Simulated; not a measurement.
# Phonons of InTe (Fm-3m) against volume

Aim: how the phonons of InTe (Fm-3m) shift with volume, and the thermal expansion that follows.

Main program and level: unnamed code; DFT PBEsol, scalar-relativistic, plane waves, PAW; PAW set soft_1.

## (1) Set-up

It takes space group Fm-3m (No. 225, cubic). The conventional cell has a = 6.157 Å, b = 6.157 Å, c = 6.157 Å, α = 90.00°, β = 90.00°, γ = 90.00°. Nearest to In lie 6 Te at 3.08 Å. Nearest to Te lie 6 In at 3.08 Å. Farther neighbours and most contacts between anions are not listed.

## (2) Response at finite wavevector

The cell comes from relaxations at this level that are not shown. Stability and thermal properties need the whole zone. Linear response on a 4×4×4 q mesh gives force constants as far as a supercell of that size would.

input.yaml

```yaml
crystal:
  lattice:
    - [0.0, 3.0783970598, 3.0783970598]
    - [3.0783970598, 0.0, 3.0783970598]
    - [3.0783970598, 3.0783970598, 0.0]
  atoms:
    - { symbol: In, position: [0.0, 0.0, 0.0] }
    - { symbol: Te, position: [0.5, 0.5, 0.5] }
kpoints:
  mp_grid: { grid: [12, 12, 12] }
hamiltonian:
  xc: pbesol
  pseudopotentials: { kind: paw, paw: { folder: soft_1 }, xc_functional: pbe }
scf:
  occupations: { method: methfessel_paxton, width: 0.2 }
output:
  eigenvalues: true
phonons:
  method: dfpt
  qmesh: [4, 4, 4]
  temperatures: { t_max: 1000, t_step: 50 }
  qpath:
    path:
      - [[0.0, 0.0, 0.0], [0.5, 0.0, 0.5], [0.625, 0.25, 0.625]]
      - [[0.375, 0.375, 0.75], [0.0, 0.0, 0.0], [0.5, 0.5, 0.5], [0.5, 0.25, 0.75], [0.5, 0.0, 0.5]]
    npoints: 10
```

The run is started by

```bash
> dft run input.yaml --threads 4 --pin off --max-ram 10240MiB --backend cpu --events-out ev --progress --plain --runs-dir out
```

Numbers of over 12 decimals in the logs are rounded to 6 here.

The program printed:

```text
Engine: dft, x86_64-unknown-linux-gnu
Pseudopotentials: kind: paw
Pseudopotential: In, paw, valence charge 13, recommended cutoff 420 eV (normal), soft_1/In.paw
Pseudopotential: Te, paw, valence charge 16, recommended cutoff 420 eV (normal), soft_1/Te.paw
Functional definition: PBEsol
  exchange = pbesol_x
  correlation = pbesol_c
Crystal: 2 atoms, lattice volume = 58.345 Å³
Basis set: ecut = 420 eV, 1139 PW (Γ), exchange–correlation on 60×60×60 points (8 copies of the dense FFT grid, shifted against one another)
Bands: 19, of which v1, the nominal top of the filled ones, is band 15 counted from 1 (14 counted from 0)
Symmetry: 48 space group operations
k-points: 72 of 1728
Non-local potential: In, projectors of the file, l = 0: 2, l = 1: 2, l = 2: 2, l = 3: 1
Non-local potential: Te, projectors of the file, l = 0: 2, l = 1: 2, l = 2: 2, l = 3: 1
PAW form: soft (Blöchl's): semilocal exchange-correlation on the pseudo side does not see the compensation charge
PAW frozen core: In, regenerated for the run's functional, and the local potential with it (the file was generated under x = pbe(κ = 0.804, μ = 0.219515), c = pbe(β = 0.066725))
PAW frozen core: Te, regenerated for the run's functional, and the local potential with it (the file was generated under x = pbe(κ = 0.804, μ = 0.219515), c = pbe(β = 0.066725))
PAW one-centre angular grid: In, 590 points (default); XC on 64 Gauss nodes
PAW one-centre angular grid: Te, 590 points (default); XC on 64 Gauss nodes
Initial density: superposition of atomic densities (chi_scale 0.1, normalization cell, long waves kept (reshape's long-wave potential 0.00 eV rms))
Initial wavefunctions: pseudopotential atomic-orbital guess
Functional: x = pbesol(κ = 0.804, μ = 0.123457), c = pbesol(β = 0.046)
SCF iter   1: F=—  HF=-12427.679306 eV  |F-HF|=—  |Δ(HF+E_count)|=         —  Δρ=1.56e-2  dr2=1.17e-1  ethr=3.10e-3  ⟨swp⟩=6.7  Hψ=7445  notcnv=0
preconditioner: auto → Kerker (q_TF=auto, 2.428 Å⁻¹)  [metal: Δε(μ)=0.136 eV  Ē_g=14.353 eV  σ=0.200 eV  W_gap=0.46  n_scr=14 (ndim 8)  ℏωp=21.2 eV  f_vac=0.000  D(μ)=0.68/eV (n_scr^D=0)]
SCF iter   2: F=—  HF=-12427.653830 eV  |F-HF|=—  |Δ(HF+E_count)|=   2.55e-2  S|Δr|=    0.00e0  Δρ=9.10e-3  dr2=3.81e-2  ethr=4.03e-4  ⟨swp⟩=1.0  Hψ=1959  notcnv=0
SCF iter   3: F=—  HF=-12427.648742 eV  |F-HF|=—  |Δ(HF+E_count)|=   5.09e-3  S|Δr|=    0.00e0  Δρ=1.71e-3  dr2=1.75e-3  ethr=1.31e-4  ⟨swp⟩=3.0  Hψ=2436  notcnv=0
SCF iter   4: F=—  HF=-12427.649025 eV  |F-HF|=—  |Δ(HF+E_count)|=   2.82e-4  S|Δr|=    0.00e0  Δρ=6.07e-4  dr2=3.16e-4  ethr=6.03e-6  ⟨swp⟩=2.0  Hψ=1960  notcnv=0
SCF iter   5: F=—  HF=-12427.649092 eV  |F-HF|=—  |Δ(HF+E_count)|=   6.71e-5  S|Δr|=    0.00e0  Δρ=1.99e-4  dr2=3.91e-5  ethr=1.09e-6  ⟨swp⟩=2.0  Hψ=1985  notcnv=0
SCF iter   6: F=—  HF=-12427.649103 eV  |F-HF|=—  |Δ(HF+E_count)|=   1.15e-5  S|Δr|=    0.00e0  Δρ=6.23e-5  dr2=3.56e-6  ethr=1.35e-7  ⟨swp⟩=2.1  Hψ=2087  notcnv=0
SCF iter   7: F=—  HF=-12427.649110 eV  |F-HF|=—  |Δ(HF+E_count)|=   6.35e-6  S|Δr|=    0.00e0  Δρ=1.59e-5  dr2=2.13e-7  ethr=1.23e-8  ⟨swp⟩=2.1  Hψ=2390  notcnv=0
SCF iter   8: F=—  HF=-12427.649108 eV  |F-HF|=—  |Δ(HF+E_count)|=   1.95e-6  S|Δr|=    0.00e0  Δρ=2.81e-6  dr2=2.76e-9  ethr=7.34e-10  ⟨swp⟩=2.0  Hψ=2414  notcnv=0
SCF iter   9: F=—  HF=-12427.649108 eV  |F-HF|=—  |Δ(HF+E_count)|=   1.68e-9  S|Δr|=    0.00e0  Δρ=5.40e-7  dr2=1.66e-10  ethr=9.52e-12  ⟨swp⟩=2.0  Hψ=2435  notcnv=0
SCF iter  10: F=-12427.649108 eV  HF=-12427.649108 eV  |F-HF|=3.64e-12  |Δ(HF+E_count)|=  5.82e-11  S|Δr|=    0.00e0  Δρ=1.07e-7  dr2=6.80e-12  ethr=1.00e-12  ⟨swp⟩=5.4  Hψ=7742  notcnv=0
SCF 1 converged in 10 iterations: F = -12427.649108 eV  dr2 = 6.80e-12
  greatest PAW one-centre occupation: 0.998 electrons in one spin orbital (limit 2), on the Te atom at site 1 (counted from 0), in its partial waves of l = 2
phonons: the bands overlap, so this run is a metal and interpolates without the dipole-dipole term. If the crystal is really an insulator or semiconductor, its LO-TO splitting is missing
NSCF: frozen V_eff on 72 k-points
WARN: eigensolver did not converge in 4 slots of this pass, the one above among them; of largest residual over every band (k=6): 1 band(s) unlocked (lowest unlocked band 18, counted from 0; max residual 8.07e-6 eV among the unlocked bands, 8.07e-6 eV over every band); of lowest unlocked band (k=6): band 18
NSCF: frozen V_eff on 163 k-points
DFPT response loops at q = (0, 0, 0) (fractional): preconditioner auto → Kerker (q_TF=auto, 2.428 Å⁻¹) (partly filled bands, converged f_vac=0.004); β = 1.00, the filter's whole step (`scf.mixing.beta` (0.50) is not read by the response loops under this deck's `scf.mixing.preconditioner`; to damp them name `kerker` or `kerker_dos`, under which they read `scf.mixing.beta`, and type it under 1.00, their step now; both keys bind the ground state too); Broyden in place of MSR1
NSCF: frozen V_eff on 1872 k-points
DFPT response loops at q = (0, 0, 0.25) (fractional): mixed as the last ones told, above
NSCF: frozen V_eff on 952 k-points
DFPT response loops at q = (0, 0, -0.5) (fractional): mixed as the last ones told, above
NSCF: frozen V_eff on 1020 k-points
DFPT response loops at q = (0, 0.25, 0.25) (fractional): mixed as the last ones told, above
NSCF: frozen V_eff on 3456 k-points
DFPT response loops at q = (0, 0.25, -0.5) (fractional): mixed as the last ones told, above
NSCF: frozen V_eff on 1872 k-points
DFPT response loops at q = (0, 0.25, -0.25) (fractional): mixed as the last ones told, above
NSCF: frozen V_eff on 560 k-points
DFPT response loops at q = (0, -0.5, -0.5) (fractional): mixed as the last ones told, above
NSCF: frozen V_eff on 1020 k-points
DFPT response loops at q = (0.25, -0.5, -0.25) (fractional): mixed as the last ones told, above
SCF converged after 10 iterations
Stability not checked: this state was not tested for a lower state beside it, because cold or Methfessel-Paxton smearing, or corrected tetrahedra, fill the levels in a way that the test cannot read (fill_not_monotonic; see scf.lower_state_search)
Free energy (F): -12427.649108 eV
Harris-Foulkes:  -12427.649108 eV  (|F-HF|=3.64e-12)
Internal energy: -12427.650268 eV  (E = F + TS)
E sigma→0 (E₀):  -12427.649398 eV
Entropy (-TS):   0.001161 eV (0.580 meV/atom)
Fermi energy:    9.755181 eV
Step filling:    the computed levels leave a gap of 0.0184 eV = 0.1 smearing widths at the electron count; against every level under it full and every level over it empty, smearing changes F+E_penalty+E_count by -0.755 meV and its σ→0 estimate by -1.045 meV
--- Per-component energies (eV) ---
  E_band       = -278.769489
  E_kinetic    = 390.033647
  E_local      = -2622.574866  (includes V_loc(G=0)·N_el)
  E_nonlocal   = 396.852948
  E_hartree    = 1210.013661
  E_xc         = -264.008702
  E_vxc        = -192.438168  (∫ρ·V_xc dr)
  E_paw        = -8729.775153  (= ΣΔE_a)
  E_vpaw       = -670.670449  (= ΣTr[D̂ρ^β])
  E_aug_tail   = 0.000211  (compensation charges beyond the density's cutoff)
  E_ewald      = -2808.802728
  E_core_change = 0.610715  (= ΣΔE_core)
  E_smearing   = 0.001161  (= −TS)
  E_closure    = 0.000000  (closes the sum)
  Σ components = -12427.649108   (vs F -12427.649108, Δ=0.00e0)
--- Band table (eV; the first three rows and the last of 72) ---
  k-point 0: bands = [... 11 lower, 7.5348, 8.1676, 8.1676, 8.1676, 15.0954, 15.0954, 15.0954, 15.3353]
  k-point 1: bands = [... 11 lower, 6.6854, 8.1762, 8.1762, 8.9357, 14.4525, 14.5967, 14.5967, 15.4310]
  k-point 2: bands = [... 11 lower, 5.5849, 8.2048, 8.2048, 9.7741, 13.6379, 13.7634, 13.7634, 15.4288]
  k-point 71: bands = [... 11 lower, 4.2770, 5.3294, 5.3294, 10.1316, 12.3522, 15.0578, 15.0578, 17.9278]
--- Phonons (Γ-DFPT): 2 representative perturbations + reference (Σ response iterations 6) ---
  ASR residual: 7.775e-5 → 0.000e0 eV/Å²; symmetrization residual: 1.629e-5 eV/Å²
  ASR residual per site (eV/Å²): 7.78e-5 1.49e-5
  Γ frequencies (cm⁻¹): 0.00 0.00 0.00 91.42 91.42 91.42
--- Phonons (arbitrary-q DFPT): 8 irreducible q on the 4×4×4 mesh ---
  q = [0.0000, 0.0000, 0.0000] (star 1, of the zone-centre solve; hermiticity 1.75e-5, symmetrization 2.91e-11): -0.00 0.00 0.00 91.42 91.42 91.42
  q = [0.0000, 0.0000, 0.2500] (star 8, 2 solved perturbations on 936 of 1728 k-point pairs; hermiticity 9.57e-6, symmetrization 8.91e-12): 45.56 45.56 56.48 95.14 99.24 99.24
  q = [0.0000, 0.0000, -0.5000] (star 4, 2 solved perturbations on 476 of 1728 k-point pairs; hermiticity 3.63e-13, symmetrization 5.74e-12): 83.92 83.92 89.37 91.25 91.25 121.83
  q = [0.0000, 0.2500, 0.2500] (star 6, 4 solved perturbations in 1608 linear systems a pass and spin channel, the states on 510 of 1728 k-point pairs; hermiticity 1.13e-5, symmetrization 1.22e-12): 30.93 30.93 93.29 98.88 98.88 101.61
  q = [0.0000, 0.2500, -0.5000] (star 24, 4 solved perturbations in 5328 linear systems a pass and spin channel, the states on 1728 of 1728 k-point pairs; hermiticity 8.05e-6, symmetrization 8.95e-13): 56.13 59.68 74.05 105.15 106.78 113.77
  q = [0.0000, 0.2500, -0.2500] (star 12, 4 solved perturbations in 2892 linear systems a pass and spin channel, the states on 936 of 1728 k-point pairs; hermiticity 7.32e-6, symmetrization 3.81e-12): 42.23 83.89 88.89 94.36 107.57 108.08
  q = [0.0000, -0.5000, -0.5000] (star 3, 4 solved perturbations in 886 linear systems a pass and spin channel, the states on 280 of 1728 k-point pairs; hermiticity 1.09e-5, symmetrization 1.05e-12): 32.35 32.35 47.11 102.69 102.69 124.57
  q = [0.2500, -0.5000, -0.2500] (star 6, 4 solved perturbations in 1544 linear systems a pass and spin channel, the states on 510 of 1728 k-point pairs; hermiticity 1.41e-5, symmetrization 6.26e-12): 43.02 43.02 86.58 93.48 113.38 113.38
  sum rule: each row above includes the acoustic sum rule's correction from the zone centre's row sums; it moved no ω² by more than (0.43 cm⁻¹)²
  mesh force constants: q→R imaginary residual 4.99e-18; ASR residual 7.775e-5 → 0.000e0 eV/Å²; symmetrization residual 3.997e-15 eV/Å²
  interpolated dispersion: 62 rows × 6 modes
  density of states and harmonic sums: on the 20×20×20 q-mesh, interpolated from the force constants of a 4×4×4 supercell (no non-analytic term)
  largest difference from the sums on the solved wave vectors: F 1.56e-2 eV, S 1.96e-5 and C_V 4.01e-6 eV/K
  zero-point energy: 0.030781 eV/cell   skipped modes (ω ≤ 0): 3   left out of the sums: 6.25e-5 of the cell's modes: C_V's classical limit lies that fraction below 3 k_B per atom; for a crystal, a wire or a layer, F and S can be off by more, and a phonons.interpolated_qmesh denser along its periods is the remedy for the sampling
```

Run time: 4.5 min. Hardware: 4 threads of Intel Xeon Platinum 8488C (Sapphire Rapids), shared host; peak memory 4.3 GiB; 17 min of CPU time.

In the SCF lines HF is the Harris–Foulkes energy and dr2 the Hartree energy of the density residual, in eV; the loop may stop once dr2 is under the threshold and the program's other checks hold. Hψ counts applications of the Hamiltonian.

Numbers from this step:

```yaml
volume_per_atom: 29.17 Å³
gap_on_the_k_mesh: 0 eV
sum_rule_residual_before_enforcement: 7.78e-5 eV/Å²
lowest_frequency_on_the_path: 0 cm⁻¹
point_group: m-3m
highest_frequency_on_the_path_or_at_a_solved_wavevector: 124.6 cm⁻¹
mean_frequency: 82.8 cm⁻¹
debye_temperature_second_moment: 161 K
logarithmic_mean_frequency: 77.4 cm⁻¹
highest_optical_mode_at_the_zone_centre_no_lo_to_term: 91.42 cm⁻¹
lowest_optical_zone_centre_mode: 91.42 cm⁻¹
lowest_mode_on_the_q_mesh_acoustic_modes_at_gamma_apart: 30.93 cm⁻¹
zero_point_energy_per_atom: 15.39 meV
heat_capacity_at_300_k: 24.59 J/(mol atoms K)
vibrational_entropy_at_300_k: 49.85 J/(mol atoms K)
```

Frequencies (cm⁻¹) solved at each irreducible wavevector; negative means imaginary. Frequencies by wavevector, by row:

| q in reciprocal lattice units | star | mode 1 | mode 2 | mode 3 | mode 4 | mode 5 | mode 6 |
| --- | --- | --- | --- | --- | --- | --- | --- |
| 0 0 0 | 1 | 0 | 0 | 0 | 91.4 | 91.4 | 91.4 |
| 0 0 0.25 | 8 | 45.6 | 45.6 | 56.5 | 95.1 | 99.2 | 99.2 |
| 0 0 -0.5 | 4 | 83.9 | 83.9 | 89.4 | 91.2 | 91.2 | 121.8 |
| 0 0.25 0.25 | 6 | 30.9 | 30.9 | 93.3 | 98.9 | 98.9 | 101.6 |
| 0 0.25 -0.5 | 24 | 56.1 | 59.7 | 74 | 105.2 | 106.8 | 113.8 |
| 0 0.25 -0.25 | 12 | 42.2 | 83.9 | 88.9 | 94.4 | 107.6 | 108.1 |
| 0 -0.5 -0.5 | 3 | 32.4 | 32.4 | 47.1 | 102.7 | 102.7 | 124.6 |
| 0.25 -0.5 -0.25 | 6 | 43 | 43 | 86.6 | 93.5 | 113.4 | 113.4 |

Symmetry leaves 8 wavevectors to solve. The lowest mode among them, the acoustic zeros apart, lies at q = (0, 0.25, 0.25) and is real, 30.9 cm⁻¹.

## (3) Relaxing at another volume, volume ratio 0.97

The volume is scaled by 0.97 and held; symmetry leaves nothing to relax, so this is a single point. The modes can then be followed against volume.

input.yaml, the sections that differ from step 2:

```yaml
crystal:
  lattice:
    - [0.0, 3.0473000139, 3.0473000139]
    - [3.0473000139, 0.0, 3.0473000139]
    - [3.0473000139, 3.0473000139, 0.0]
  atoms:
    - { symbol: In, position: [0.0, 0.0, 0.0] }
    - { symbol: Te, position: [0.5, 0.5, 0.5] }
output:
  forces: true
  stress: true
  eigenvalues: true
# kpoints, hamiltonian, scf: as in step 2
# phonons: removed
```

The program printed:

```text
[...]
Crystal: 2 atoms, lattice volume = 56.595 Å³
Basis set: ecut = 420 eV, 1067 PW (Γ), exchange–correlation on 60×60×60 points (8 copies of the dense FFT grid, shifted against one another)
Bands: 19, of which v1, the nominal top of the filled ones, is band 15 counted from 1 (14 counted from 0)
Symmetry: 48 space group operations
[...]
k-points: 72 of 1728
[...]
--- Band table (eV; the first three rows and the last of 72) ---
  k-point 0: bands = [... 11 lower, 8.1489, 8.5873, 8.5873, 8.5873, 15.6479, 15.6479, 15.6479, 15.7896]
  k-point 1: bands = [... 11 lower, 7.1801, 8.5966, 8.5966, 9.4678, 14.9553, 15.1213, 15.1213, 15.9127]
  k-point 2: bands = [... 11 lower, 6.0198, 8.6274, 8.6274, 10.3391, 14.1466, 14.2637, 14.2637, 15.8965]
  k-point 71: bands = [... 11 lower, 4.6263, 5.6275, 5.6275, 10.6646, 12.8464, 15.5384, 15.5384, 18.5901]
[key lines of the parts left out:]
SCF converged after 8 iterations
Free energy (F): -12427.640592 eV
Fermi energy:    10.256098 eV
P = ⅓ Tr σ = 1.5981 GPa (15.981 kbar)
```

It took 2 s on 4 threads; peak memory 0.46 GiB.

This step gave:

| Item | Value |
| --- | --- |
| pressure | 1.598 GPa |
| volume per atom | 28.30 Å³ |

The run ends at a pressure of 1.60 GPa.

## (4) Phonons at the other volume, volume ratio 0.97

The phonons are repeated at this volume on the same k and q meshes.

input.yaml, as its differences from that of step 3:

```diff
@@ -16,4 +16,11 @@
 output:
-  forces: true
-  stress: true
   eigenvalues: true
+phonons:
+  method: dfpt
+  qmesh: [4, 4, 4]
+  temperatures: { t_max: 1000, t_step: 50 }
+  qpath:
+    path:
+      - [[0.0, 0.0, 0.0], [0.5, 0.0, 0.5], [0.625, 0.25, 0.625]]
+      - [[0.375, 0.375, 0.75], [0.0, 0.0, 0.0], [0.5, 0.5, 0.5], [0.5, 0.25, 0.75], [0.5, 0.0, 0.5]]
+    npoints: 10
```

The program printed:

```text
[...]
Crystal: 2 atoms, lattice volume = 56.595 Å³
Basis set: ecut = 420 eV, 1067 PW (Γ), exchange–correlation on 60×60×60 points (8 copies of the dense FFT grid, shifted against one another)
Bands: 19, of which v1, the nominal top of the filled ones, is band 15 counted from 1 (14 counted from 0)
Symmetry: 48 space group operations
k-points: 72 of 1728
[...]
SCF iter   1: F=—  HF=-12427.669616 eV  |F-HF|=—  |Δ(HF+E_count)|=         —  Δρ=1.60e-2  dr2=1.17e-1  ethr=3.10e-3  ⟨swp⟩=6.8  Hψ=7507  notcnv=0
[...]
SCF iter  10: F=-12427.640592 eV  HF=-12427.640592 eV  |F-HF|=3.64e-12  |Δ(HF+E_count)|=    0.00e0  S|Δr|=    0.00e0  Δρ=1.07e-7  dr2=6.56e-12  ethr=1.00e-12  ⟨swp⟩=5.6  Hψ=8093  notcnv=0
SCF 1 converged in 10 iterations: F = -12427.640592 eV  dr2 = 6.56e-12
[...]
NSCF: frozen V_eff on 72 k-points
[...]
SCF converged after 10 iterations
[...]
Free energy (F): -12427.640592 eV
[...]
Internal energy: -12427.641844 eV  (E = F + TS)
E sigma→0 (E₀):  -12427.640905 eV
Entropy (-TS):   0.001252 eV (0.626 meV/atom)
Fermi energy:    10.256090 eV
[...]
--- Band table (eV; the first three rows and the last of 72) ---
  k-point 0: bands = [... 11 lower, 8.1489, 8.5873, 8.5873, 8.5873, 15.6479, 15.6479, 15.6479, 15.7896]
  k-point 1: bands = [... 11 lower, 7.1801, 8.5966, 8.5966, 9.4678, 14.9553, 15.1213, 15.1213, 15.9127]
  k-point 2: bands = [... 11 lower, 6.0198, 8.6274, 8.6274, 10.3391, 14.1466, 14.2637, 14.2637, 15.8965]
  k-point 71: bands = [... 11 lower, 4.6263, 5.6275, 5.6275, 10.6646, 12.8464, 15.5384, 15.5384, 18.5901]
[...]
ASR residual: 8.491e-5 → 0.000e0 eV/Å²; symmetrization residual: 1.892e-5 eV/Å²
  ASR residual per site (eV/Å²): 8.49e-5 6.80e-6
  Γ frequencies (cm⁻¹): 0.00 0.00 0.00 100.24 100.24 100.24
--- Phonons (arbitrary-q DFPT): 8 irreducible q on the 4×4×4 mesh ---
[...]
interpolated dispersion: 62 rows × 6 modes
[...]
```

Elapsed: 4.4 min, on 4 threads; peak memory 4.2 GiB.

This step gave:

```yaml
sum_rule_residual_before_enforcement: 8.49e-5 eV/Å²
highest_frequency_on_the_path_or_at_a_solved_wavevector: 134.5 cm⁻¹
mean_frequency: 88.5 cm⁻¹
debye_temperature_second_moment: 173 K
logarithmic_mean_frequency: 82.2 cm⁻¹
highest_optical_mode_at_the_zone_centre_no_lo_to_term: 100.2 cm⁻¹
lowest_optical_zone_centre_mode: 100.2 cm⁻¹
lowest_mode_on_the_q_mesh_acoustic_modes_at_gamma_apart: 30.84 cm⁻¹
zero_point_energy_per_atom: 16.45 meV
heat_capacity_at_300_k: 24.53 J/(mol atoms K)
vibrational_entropy_at_300_k: 48.37 J/(mol atoms K)
```

Frequencies (cm⁻¹) solved at each irreducible wavevector; negative means imaginary. Frequencies by wavevector, by row:

| q in reciprocal lattice units | star | mode 1 | mode 2 | mode 3 | mode 4 | mode 5 | mode 6 |
| --- | --- | --- | --- | --- | --- | --- | --- |
| 0 0 0 | 1 | 0 | 0 | 0 | 100.2 | 100.2 | 100.2 |
| 0 0 0.25 | 8 | 49.2 | 49.2 | 62.9 | 103.7 | 106.9 | 106.9 |
| 0 0 -0.5 | 4 | 90.2 | 90.2 | 97.1 | 97.1 | 98.3 | 127.5 |
| 0 0.25 0.25 | 6 | 30.8 | 30.8 | 100.1 | 106.9 | 108.5 | 108.5 |
| 0 0.25 -0.5 | 24 | 58.9 | 62.6 | 76.2 | 114.8 | 115.1 | 122.8 |
| 0 0.25 -0.25 | 12 | 42.1 | 90 | 96 | 99.9 | 113.7 | 117.3 |
| 0 -0.5 -0.5 | 3 | 32.2 | 32.2 | 47.1 | 112.5 | 112.5 | 134.5 |
| 0.25 -0.5 -0.25 | 6 | 42.8 | 42.8 | 92.7 | 99.4 | 123.6 | 123.6 |

The highest optical mode at the zone centre (no LO-TO term) is 100.2 cm⁻¹, +8.8 cm⁻¹ against the base run.

(Part 1 of 2 ends here.)

[Logs are printed without paths, hosts, clocks, repeated set-up lines and the standing remarks that a program may print on its own settings, such as how far it seeks lower states.]

[Hosts, paths, dates, database ids (printed as entryN), source tags and the programs' standing remarks are cut or masked in the printed files.]
